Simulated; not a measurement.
# Mg2Ge (Fm-3m): free strain along [001] against strain, fitted and tested on a withheld row

The database entry behind the starting cell differs from later determinations by our own check (0.1 to 0.3 % short, probably kX units), so it need not match the best structure at ambient conditions.

System: Mg2Ge (Fm-3m), 2 Mg and 1 Ge in the cell. From the study “Mg2Ge (Fm-3m) under uniaxial strain along [110]”.

Method: DFT PBEsol, scalar-relativistic, plane waves, PAW; PAW set soft_1. Settings shared by all rows: cutoff 420 eV, Gaussian occupations, smearing width 0.01 eV. The PAW files were made for PBE; the program adapts parts of them to the functional of the run, but their partial waves stay those of PBE, an approximation that was not tested in this session. Only the zone centre was solved, so an instability at another wavevector cannot show here.

Stress is positive in compression; energies are extrapolated to zero smearing, and E0 is that at rest; the edges not held and the atoms are relaxed in each cell; all runs use 12×12×12 k points and Gaussian smearing of 0.01 eV.

Computed values, one withheld:

| strain (%) | free strain along [001] (%) |
| --- | --- |
| -4 | 0.727 |
| -3 | 0.553 |
| -2 | ? |
| -1 | 0.173 |
| 0 | 0.000 |
| 1 | -0.152 |
| 2 | -0.301 |
| 3 | -0.436 |
| 4 | -0.581 |

**Question.** Choose a law, fit it, and give the withheld free strain along [001] (strain = -2 %).

**Law.** A free edge answers a strain in proportion at first, so a cubic holds the ratio and its change. In symbols, y = c0 + c1 x + c2 x² + c3 x³, both in %, with free strain along [001] in %.

**Fit.** Least squares on 8 rows gives c0 = 0.0076771, c1 = -0.16441, c2 = 0.0044653 and c3 = 4.3042e-5.

| strain (%) | computed | fit | computed − fit |
| --- | --- | --- | --- |
| -4 | 0.727 | 0.7340 | -0.0070 |
| -3 | 0.553 | 0.5399 | 0.0131 |
| -1 | 0.173 | 0.1765 | -0.0035 |
| 0 | 0.000 | 0.0077 | -0.0077 |
| 1 | -0.152 | -0.1522 | 0.0002 |
| 2 | -0.301 | -0.3029 | 0.0019 |
| 3 | -0.436 | -0.4442 | 0.0082 |
| 4 | -0.581 | -0.5758 | -0.0052 |

At zero strain the ratio is −c1 = 0.164, the Poisson ratio for this pair of directions.

**Prediction.** At strain = -2 % the law predicts 0.3540 %. The computed value is 0.359 %, 0.0050 above the prediction (1.4 % of it). The row lies between fitted rows, so this is an interpolation. The miss is smaller than the rms residual of the fit, 0.0070.

Wall times in the study that this comes from, which may hold more runs than are used here (PBEsol, Mg2Ge, 3 atoms, cutoff 420 eV), all on 4 threads of Arm Neoverse V1, shared host:

| run | k-mesh | runs | wall time |
| --- | --- | --- | --- |
| cell relaxation | 10×10×10 | 1 | 4 s |
| cell relaxation | 12×12×12 | 9 | 3.5 to 26 s each |
| DFPT phonons | 12×12×12 | 9 | 16 to 77 s each |

[Hosts, paths, dates, database ids (printed as entryN), source tags and the programs' standing remarks are cut or masked in the printed files.]
